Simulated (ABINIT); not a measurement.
# Ag (Silver): electron-phonon coupling, part 2 of 2

Aim: phonons of metallic Ag (Silver) and how strongly they couple to the electrons.

ABINIT 10.8.3; DFT LDA, scalar-relativistic, plane waves, PseudoDojo norm-conserving pseudopotentials.

So far, electron-phonon coupling constant: step 10 (coupling on the Fermi surface) 0.166. Also logarithmic mean frequency weighted by the coupling (K): step 10 171. The relaxed cell has a = 4.002 Å (conventional setting).

## 11. Electron-phonon sums

The same sum with Gaussians of 0.14 eV shows how far λ hangs on the way of summing.

eph.abi

```
# electron-phonon driver
optdriver 7
eph_task 1
getwfk_filepath "nscfo_WFK"
getddb_filepath "all_DDB"
getdvdb_filepath "all_DVDB"
ddb_ngqpt 4 4 4
eph_intmeth 1
eph_fsmear 0.005
eph_fsewin 0.15
symdynmat 0
dipdip 0
dipquad 0
quadquad 0
ph_ngqpt 12 12 12
ph_nqshift 1
ph_qshift 0.0 0.0 0.0
ph_intmeth 1
ph_smear 3.0 meV
ph_ndivsm 8
ph_nqpath 3
ph_qpath 
    0.0 0.0 0.0
    0.5 0.0 0.5
    0.625 0.25 0.625
prtphdos 0

# basis, mesh and filling
ecut 39.0
ngkpt 24 24 24
nshiftk 1
shiftk 0.0 0.0 0.0
istwfk *1
occopt 7
tsmear 0.01
nband 16
nstep 100
diemac 1000000.0
prtebands 0
prtgsr 0

# cell and atoms
acell 5.34797542 5.34797542 5.34797542
rprim 
    0.0 0.7071067812 0.7071067812
    0.7071067812 0.0 0.7071067812
    0.7071067812 0.7071067812 0.0
ntypat 1
znucl 47
natom 1
typat 1
xred 
    0.0 0.0 0.0
pp_dirpath "./pseudo"
pseudos "Ag.upf"
```

Command:

```bash
OMP_NUM_THREADS=1 mpirun -n 16 abinit eph.abi > eph.log
```

Elapsed: 37 s, on 16 MPI ranks of Arm Neoverse V2, shared host; 9.9 min of CPU time.

This step gave:

```yaml
electron_phonon_coupling_constant: 0.075
logarithmic_mean_frequency_weighted_by_the_coupling: 152.1 K
```

Couplings of single modes at the solved wavevectors; frequencies and widths converted from Hartree. Mode couplings:

| q (fractions) | mode | frequency (cm⁻¹) | lambda | linewidth (GHz) |
| --- | --- | --- | --- | --- |
| 0.25 0 0 | 1 | 56.1 | 0.0548 | 0.52 |
| 0.25 0 0 | 2 | 56.1 | 0.0548 | 0.52 |
| 0.25 0 0 | 3 | 136.7 | 0.0172 | 0.97 |
| 0.5 0 0 | 1 | 82.5 | 0.0253 | 0.52 |
| 0.5 0 0 | 2 | 82.5 | 0.0253 | 0.52 |
| 0.5 0 0 | 3 | 190.5 | 0.0259 | 2.83 |
| 0.25 0.25 0 | 1 | 86.1 | 0.0391 | 0.87 |
| 0.25 0.25 0 | 2 | 86.1 | 0.0391 | 0.87 |
| 0.25 0.25 0 | 3 | 138.7 | 0.0263 | 1.52 |
| 0.5 0.25 0 | 1 | 102.3 | 0.0195 | 0.61 |
| 0.5 0.25 0 | 2 | 121.9 | 0.038 | 1.7 |
| 0.5 0.25 0 | 3 | 174 | 0.0051 | 0.46 |
| -0.25 0.25 0 | 1 | 80.8 | 0.0061 | 0.12 |
| -0.25 0.25 0 | 2 | 124.2 | 0.0198 | 0.92 |
| -0.25 0.25 0 | 3 | 162.9 | 0.0599 | 4.78 |
| 0.5 0.5 0 | 1 | 122.4 | 0.0401 | 1.81 |
| 0.5 0.5 0 | 2 | 122.4 | 0.0401 | 1.81 |
| 0.5 0.5 0 | 3 | 186.7 | 7.00e-4 | 0.08 |
| -0.25 0.5 0.25 | 1 | 119.4 | 0.0062 | 0.27 |
| -0.25 0.5 0.25 | 2 | 155.1 | 0.0035 | 0.25 |
| -0.25 0.5 0.25 | 3 | 155.1 | 0.0035 | 0.25 |

ω_log is not in the output file: it is worked out here from the mode couplings with the weights of the stars. The run also writes an interpolated α²F; it is smeared by 3 meV, which distorts soft spectra, and is not used here.

λ sums to 0.075 on the q mesh, where the acoustic modes at Γ count as zero, against 0.17 by tetrahedra; the strongest single coupling, 0.060, is that of mode 3 at q = (-0.25 0.25 0).

## 12. Coupling on the Fermi surface

The same sum with Gaussians of 0.27 eV shows how far λ hangs on the way of summing.

Changes to eph.abi since step 11:

```diff
@@ -8,3 +8,3 @@
 eph_intmeth 1
-eph_fsmear 0.005
+eph_fsmear 0.01
 eph_fsewin 0.15
```

Elapsed: 36 s, on 16 MPI ranks; 9.6 min of CPU time.

Numbers from this step:

```
electron-phonon coupling constant                   : 0.1178
logarithmic mean frequency weighted by the coupling : 150.9 K
```

Couplings of single modes at the solved wavevectors; frequencies and widths converted from Hartree. Mode couplings:

```
 q (fractions)  mode  frequency (cm⁻¹)  lambda  linewidth (GHz)
      0.25 0 0     1              56.1  0.0749             0.71
      0.25 0 0     2              56.1  0.0749             0.71
      0.25 0 0     3             136.7  0.0313             1.76
       0.5 0 0     1              82.5  0.0318             0.65
       0.5 0 0     2              82.5  0.0318             0.65
       0.5 0 0     3             190.5  0.0269             2.93
   0.25 0.25 0     1              86.1  0.0409             0.91
   0.25 0.25 0     2              86.1  0.0409             0.91
   0.25 0.25 0     3             138.7  0.0406             2.35
    0.5 0.25 0     1             102.3   0.062             1.95
    0.5 0.25 0     2             121.9  0.0459             2.05
    0.5 0.25 0     3               174  0.0164              1.5
  -0.25 0.25 0     1              80.8  0.0288             0.57
  -0.25 0.25 0     2             124.2  0.0285             1.32
  -0.25 0.25 0     3             162.9  0.0362             2.89
     0.5 0.5 0     1             122.4  0.0277             1.25
     0.5 0.5 0     2             122.4  0.0277             1.25
     0.5 0.5 0     3             186.7  0.0133             1.39
-0.25 0.5 0.25     1             119.4    0.06             2.58
-0.25 0.5 0.25     2             155.1  0.0268             1.94
-0.25 0.5 0.25     3             155.1  0.0268             1.94
```

ω_log is not in the output file: it is worked out here from the mode couplings with the weights of the stars. The run also writes an interpolated α²F; it is smeared by 3 meV, which distorts soft spectra, and is not used here.

λ sums to 0.12 on the q mesh, where the acoustic modes at Γ count as zero, against 0.17 by tetrahedra; the strongest single coupling, 0.075, is that of mode 1 at q = (0.25 0 0).

## 13. The ways of summing compared

On a dense enough mesh, tetrahedra and narrow Gaussians give the same coupling.

λ by way of summing:

```csv
Fermi-surface sums,lambda (q mesh),ω_log (K),CPU time (s)
tetrahedra,0.166,171,217.3
Gaussian 0.005 Ha,0.075,152.1,592.6
Gaussian 0.01 Ha,0.1178,150.9,574.5
```

An estimate of Tc was made after this but is left out, as negligible.

On the q mesh λ spans 0.075 to 0.17, so the value hangs on the way of summing and is not settled.

## 14. Outcome

| Property | Result |
| --- | --- |
| space group after relaxation | Fm-3m |
| volume per atom | 16.0 Å³ |
| q mesh | 4×4×4 |
| lowest mode on the q mesh (acoustic ones at the zone centre apart) | 56.0 cm⁻¹ |
| zero-point energy per atom | 22.5 meV |
| heat capacity at 300 K | 24.2 J/(mol atoms K) |
| vibrational entropy at 300 K | 40.4 J/(mol atoms K) |
| electron-phonon coupling constant | 0.166 |
| logarithmic mean frequency weighted by the coupling | 171 K |
| density of states at the Fermi level | 0.258 states/eV/cell |
| imaginary modes on the q mesh | none |

In words: These meshes don't fix the electron-phonon coupling of Ag (Silver): λ on the q mesh runs from 0.075 to 0.17 with the way of summing, weak coupling throughout. Ag (Silver) is dynamically stable on the 4×4×4 mesh; its spectrum reaches 190 cm⁻¹. The base run prints -0.74 GPa, mostly the error of a finite basis; the relaxation, with a smoothed and higher cutoff, had brought the cell to rest. These are harmonic frequencies at zero temperature: anharmonic shifts and linewidths and thermal expansion are left out. In a metal the frequencies hang on the k mesh and the smearing, most of all near Kohn anomalies. The relaxed cell is 6 % smaller in volume than the measured one, and all results belong to that cell.

[Host names and launcher messages were left out of these logs when they were recorded.]

[Logs are printed without paths, hosts, clocks, repeated set-up lines and the standing remarks that a program may print on its own settings, such as how far it seeks lower states.]

[Hosts, paths, dates, database ids (printed as entryN), source tags and the programs' standing remarks are cut or masked in the printed files.]
